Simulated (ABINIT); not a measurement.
CsI (Pm-3m), treated twice.

Symmetry: Pm-3m, No. 221, cubic system. Conventional cell: a = 4.567 Å, b = 4.567 Å, c = 4.567 Å, α = 90.00°, β = 90.00°, γ = 90.00°. Nearest to Cs lie 8 I at 3.95 Å. I has 8 Cs at 3.95 Å nearest. Farther neighbours and most contacts between anions are not listed.

```
Cs I
1.0
     4.56670    0.00000    0.00000
     0.00000    4.56670    0.00000
     0.00000    0.00000    4.56670
Cs I
1 1
Direct
  0.00000 0.00000 0.00000
  0.50000 0.50000 0.50000
```

The cell and positions come from the Crystallography Open Database and are kept as given unless a step says otherwise. Spin-orbit coupling is left out unless a run names it.

The first (ABINIT, G0W0 on PBE, norm-conserving files, 4×4×4 mesh, 118 bands, screening to 108.8 eV, Godby-Needs plasmon pole) moved the gap on the mesh from 3.88 eV to 5.59 eV.

**Question.** What gap does the second give (ABINIT, self-consistent COHSEX on PBE, norm-conserving files, 4×4×4 mesh, 118 bands, screening to 108.8 eV, static, carried to self-consistency)?

7.24 eV, that is +1.65 eV from the first. The static self-energy lacks the factor Z, and iterating it weakens the screening, so it overshoots.

In the updated screening the q = 0 part is built from Kohn-Sham bands under a rigid shift, the other q from the quasiparticle levels.

The many-body steps are scalar-relativistic: spin-orbit coupling is not in them.

Measured cost of this study's runs, whether or not they are used above (ABINIT, PBE, CsI, 2 atoms, k-mesh 4×4×4, cutoff 31 Ha), all on 8 MPI ranks of AMD EPYC 9R45 (Zen 5), shared host:

| run | bands | screening cutoff | frequencies | runs | wall time |
| --- | --- | --- | --- | --- | --- |
| SCF | – | – | – | 1 | 5.7 s |
| states at fixed density | 128 | – | – | 1 | 39 s |
| screening | 118 | 4 Ha | plasmon pole | 1 | 11 s |
| G0W0 self-energy | 118 | 4 Ha | plasmon pole | 1 | 7.5 s |
| self-consistent COHSEX self-energy, one cycle | 118 | 4 Ha | – | 8 | 66 to 77 s each |
| screening, one cycle | 118 | 4 Ha | – | 14 | 4.2 to 9.2 s each |

Each time is that of one step. Some steps read the files of earlier runs, which need not all be listed here.

[Paths, hosts, dates, memory and timing lines, banners, echoed tables and standing remarks are left out of the program output.]

[Logs are printed without paths, hosts, clocks, repeated set-up lines and the standing remarks that a program may print on its own settings, such as how far it seeks lower states.]

[Runs of the session that timed out or met a known fault of the program may be left out.]

[Hosts, paths, dates, database ids (printed as entryN), source tags and the programs' standing remarks are cut or masked in the printed files.]

[G0W0 gaps are taken among the corrected bands and points alone; a level outside them can change the order at an edge.]

[Where the unnamed code stands beside ABINIT at settings called matched, ABINIT's density can come from a denser mesh and the files from another edition; pairs whose starting gaps differed by over 0.03 eV were left out, so agreement reads better than it is.]
